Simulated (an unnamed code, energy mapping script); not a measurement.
# EuO: energy mapping under RPBE+U (6 eV), part 3 of 3

Wanted: the magnetic order of EuO, its couplings and an estimate of its ordering temperature, by RPBE+U (6 eV).

RPBE with U = 6 eV on Eu f, ortho-atomic projectors; plane waves, U on orthogonalised atomic orbitals unless named otherwise, collinear spin, no spin–orbit coupling.

So far. Step 10 (Uncompensated ++− start in cell D (6 atoms)): The run ends ferrimagnetic, 21.15 meV a magnetic atom above the parallel order of its cell. Step 11 (Parallel start in cell E (6 atoms)): The run ends ferromagnetic. For each magnetic atom its energy differs from the parallel run of the first cell by 0.03 meV, an error that one common reference would have brought in.

## Step 12: Order 10: uncompensated ++−, cell E of 6 atoms

This order reverses 4 of the 12 neighbours at 3.64 Å, 4 of the 6 neighbours at 5.14 Å and 12 of the 24 neighbours at 6.30 Å, counted for an average magnetic atom.

Contents of input.yaml:

```yaml
crystal:
  lattice:
    - [0.0, 2.57195, 2.57195]
    - [-2.57195, 0.0, -2.57195]
    - [-5.1439, -5.1439, 5.1439]
  atoms:
    - { symbol: Eu, position: [0.0, 0.0, 0.0], spin: 7.0 }
    - { symbol: Eu, position: [0.333333333, 0.666666667, 0.666666667], spin: 7.0 }
    - { symbol: Eu, position: [0.666666667, 0.333333333, 0.333333333], spin: -7.0 }
    - { symbol: O, position: [0.666666667, 0.333333333, 0.833333333] }
    - { symbol: O, position: [0.0, 0.0, 0.5] }
    - { symbol: O, position: [0.333333333, 0.666666667, 0.166666667] }
magnetization:
  spin_polarized: true
kpoints:
  mp_grid: { grid: [8, 8, 3] }
hamiltonian:
  xc: rpbe
  hubbard:
    sites:
      - { species: Eu, l: f, u_eff: 6.0 }
      - { site: 0, l: f, u_eff: 6.0, starting_ns: [{ spin: up, occupation_matrix: eu1_major }, { spin: down, occupation_matrix: eu1_minor }] }
      - { site: 1, l: f, u_eff: 6.0, starting_ns: [{ spin: up, occupation_matrix: eu1_major }, { spin: down, occupation_matrix: eu1_minor }] }
      - { site: 2, l: f, u_eff: 6.0, starting_ns: [{ spin: up, occupation_matrix: eu1_minor }, { spin: down, occupation_matrix: eu1_major }] }
    projectors: ortho-atomic
    occupation_matrices:
      eu1_major:
        matrix:
          - [0.99, 0.0, 0.0, 0.0, 0.0, 0.0, 0.0]
          - [0.0, 0.992, 0.0, 0.0, 0.0, 0.002, 0.0]
          - [0.0, 0.0, 0.992, 0.0, 0.0, 0.0, -0.002]
          - [0.0, 0.0, 0.0, 0.994, 0.0, 0.0, 0.0]
          - [0.0, 0.0, 0.0, 0.0, 0.988, 0.0, 0.0]
          - [0.0, 0.002, 0.0, 0.0, 0.0, 0.991, 0.0]
          - [0.0, 0.0, -0.002, 0.0, 0.0, 0.0, 0.991]
      eu1_minor:
        matrix:
          - [0.005, 0.0, 0.0, 0.0, 0.0, 0.0, 0.0]
          - [0.0, 0.003, 0.0, 0.0, 0.0, -0.001, 0.0]
          - [0.0, 0.0, 0.003, 0.0, 0.0, 0.0, 0.001]
          - [0.0, 0.0, 0.0, 0.002, 0.0, 0.0, 0.0]
          - [0.0, 0.0, 0.0, 0.0, 0.001, 0.0, 0.0]
          - [0.0, -0.001, 0.0, 0.0, 0.0, 0.003, 0.0]
          - [0.0, 0.0, 0.001, 0.0, 0.0, 0.0, 0.003]
scf:
  occupations: { method: fermi_dirac, width: 0.05 }
output:
  eigenvalues: true
```

Launch:

```sh
$ dft run input.yaml --threads 4 --pin off --max-ram 8192MiB --backend cpu --events-out ev --progress --plain --runs-dir out
```

Numbers of over 12 decimals in the logs are rounded to 6 here.

Output:

```text
[...]
Crystal: 6 atoms, lattice volume = 102.080 Å³
Basis set: ecut = 420 eV, 1961 PW (Γ)
Bands: 54, of which v1, the nominal top of the filled ones, is band 35 counted from 1 (34 counted from 0)
Symmetry: 4 space group operations
k-points: 57 of 192
[...]
Starting moments: Σ|m| = 21 μB on 3 of 6 sites
[...]
k-point 1 ↑: bands = [... 31 lower, 12.2060, 12.2697, 12.3258, 12.3258, 12.6217, 12.6896, 12.6896, 15.0525, ... 15 higher]
  k-point 2 ↑: bands = [... 31 lower, 12.1949, 12.2621, 12.2642, 12.3035, 12.5584, 12.6177, 12.6671, 15.1045, ... 15 higher]
  k-point 56 ↓: bands = [... 31 lower, 14.1750, 15.4412, 17.1793, 18.4933, 18.7237, 18.9915, 19.4009, 19.8099, ... 15 higher]
Occupation matrices written to <dir>
[key lines of the parts left out:]
SCF converged after 14 iterations
Magnetization: 7.0000 μB (38.0000 up, 31.0000 down)
Free energy (F): -28047.001966 eV
Fermi energy:    13.152162 eV
```

Wall time 18 s (4 threads of Arm Neoverse V1, shared host); peak memory 0.85 GiB.

The run ends ferrimagnetic, 14.84 meV a magnetic atom above the parallel order of its cell.

## Step 13: From energies to couplings

Each energy difference is a sum of couplings weighted by the pairs that the order reverses. A few near shells are fitted to the differences by least squares. Energies are those extrapolated to zero occupation width, not the free energies F.

The orders that converged (zero: parallel moments in the same cell):

```tsv
order	atoms	energy (meV a magnetic atom)	moments (μB)	moments kept as typed	opposed neighbours at 3.64, 5.14, 6.30 Å
parallel in cell A	4	0.00	6.77	yes	0, 0, 0
compensated +− in cell A	4	21.72	6.76	yes	6, 6, 12
parallel in cell B	4	0.00	6.77	yes	0, 0, 0
compensated +− in cell B	4	22.80	6.76	yes	8, 0, 16
parallel in cell C	6	0.00	6.77	yes	0, 0, 0
uncompensated ++− in cell C	6	16.41	6.76 to 6.76	yes	5.33, 1.33, 16
parallel in cell D	6	0.00	6.77	yes	0, 0, 0
uncompensated ++− in cell D	6	21.15	6.76 to 6.76	yes	6.67, 2.67, 8
parallel in cell E	6	0.00	6.77	yes	0, 0, 0
uncompensated ++− in cell E	6	14.84	6.76	yes	4, 4, 12
```

The Heisenberg fit (each pair counts twice, positive J is ferromagnetic):

```tsv
pair	distance (Å)	neighbours	J (meV)
Eu–Eu	3.64	12	1.40
Eu–Eu	5.14	6	0.393
Eu–Eu	6.30	24	0.0108
Eu–Eu	7.28	12	0.0154
```

Adding the shell at 8.13 Å gives 1.4, 0.39, 0.0088, 0.018 and 0.0094 meV and a mean-field temperature of 152 K, an exact solve that tests nothing.

In mean field these couplings order at 152 K, at q = 0 (the pattern repeats with the chemical cell).

## Step 14: Finite temperature

Mean field ignores fluctuations and overstates the ordering temperature, so the model is also sampled. The heat capacity peaks where order sets in.

Classical unit spins with these couplings on 8×8×8 copies of a cell that holds the lowest order (512 spins), heat-bath sweeps, cooled from random directions, 831 sweeps to settle and 2493 measured at each temperature, averaged over 4 runs.

```tsv
T (K)	order along the lowest pattern	net moment	heat capacity (k_B a spin)
18.2	0.95	0.95	1.00
31.1	0.91	0.91	1.05
50.5	0.85	0.85	1.21
63.4	0.81	0.81	1.30
76.4	0.75	0.75	1.37
95.8	0.65	0.65	1.64
109	0.55	0.55	2.01
115	0.49	0.49	2.12
122	0.40	0.40	2.16
135	0.22	0.22	1.16
154	0.12	0.12	0.36
167	0.10	0.10	0.24
```

The smoothed heat capacity peaks at 117 K.

## Step 15: Beside the first set of runs

The first set of orders, under PBE+U (6 eV), took 15 min of CPU time summed over its finished orders (seed run apart), these 15 min.

```tsv
quantity	this set	first set
J at 3.64 Å, meV	1.40	1.30
J at 5.14 Å, meV	0.393	0.382
J at 6.30 Å, meV	0.0108	0.00288
J at 7.28 Å, meV	0.0154	0.0156
ordering temperature, mean field, K	152	140
heat-capacity peak, Monte Carlo, K	117	109
```

The coupling that led in the first set goes from 1.30 to 1.40 meV.

## Step 16: Outcome

| Item | Value |
| --- | --- |
| lowest order tried | parallel |
| largest fitted value, Eu–Eu at 3.64 Å | 1.40 meV |
| ordering temperature, mean field | 152 K |
| heat-capacity peak, Monte Carlo | 117 K |

**Reading.** Of the orders tried, EuO prefers parallel moments under RPBE+U (6 eV), and the heat capacity of the fitted model peaks near 117 K (Monte Carlo, classical spins). The coupling at 3.64 Å is 1.1 times that of the first set, at 1.0 times the CPU time. The largest fitted coupling is the Eu–Eu pair at 3.64 Å, ferromagnetic at 1.4 meV, across a ligand at about 90°. The orders also reverse pairs at 8.13 Å, which are not fitted, so the fitted values hold their part too. With 5 differences for 4 couplings the fit misses by 0.12 meV at most, a small part of the spread. In the fitted orders moments change by up to 0.21 % against the parallel run of the same cell, so their size stays put. Monte Carlo puts the peak at 0.77 of the mean-field temperature, since mean field leaves out fluctuations. In tests on simple cubic and body-centred models such peaks lay 5 to 6 % under the bulk value. The parallel order holds 7 μB a magnetic atom, spin 3.5; the common factor (S+1)/S would raise the classical 117 K to 151 K, a correction that often overshoots. The classical value and the one scaled by (S+1)/S differ by a factor of 1.3, so closeness of either to the measured temperature is partly a matter of convention.

Computed beside measured:

| quantity | measured | RPBE+U (6 eV), Monte Carlo | RPBE+U (6 eV), Monte Carlo × (S+1)/S |
| --- | --- | --- | --- |
| ordering temperature (spin model) (K) | 69 | 117 (+70.1 %) | 151 (+118.8 %) |

Measured values from arxiv:1611.07465 (2016).

Verdict: The ordering temperature is off by +70.1 % at RPBE+U (6 eV), Monte Carlo: a clear miss. No cell relaxation is part of this session.

[Logs and program files are shortened in this print: banners, set-up blocks, solver, clock and traceback lines can be left out without a mark of their own.]

[Logs are printed without paths, hosts, clocks, repeated set-up lines and the standing remarks that a program may print on its own settings, such as how far it seeks lower states.]

[Hosts, paths, dates, database ids (printed as entryN), source tags and the programs' standing remarks are cut or masked in the printed files.]

[Where a cell is said to come from a database of computed structures, the database is the Materials Project.]
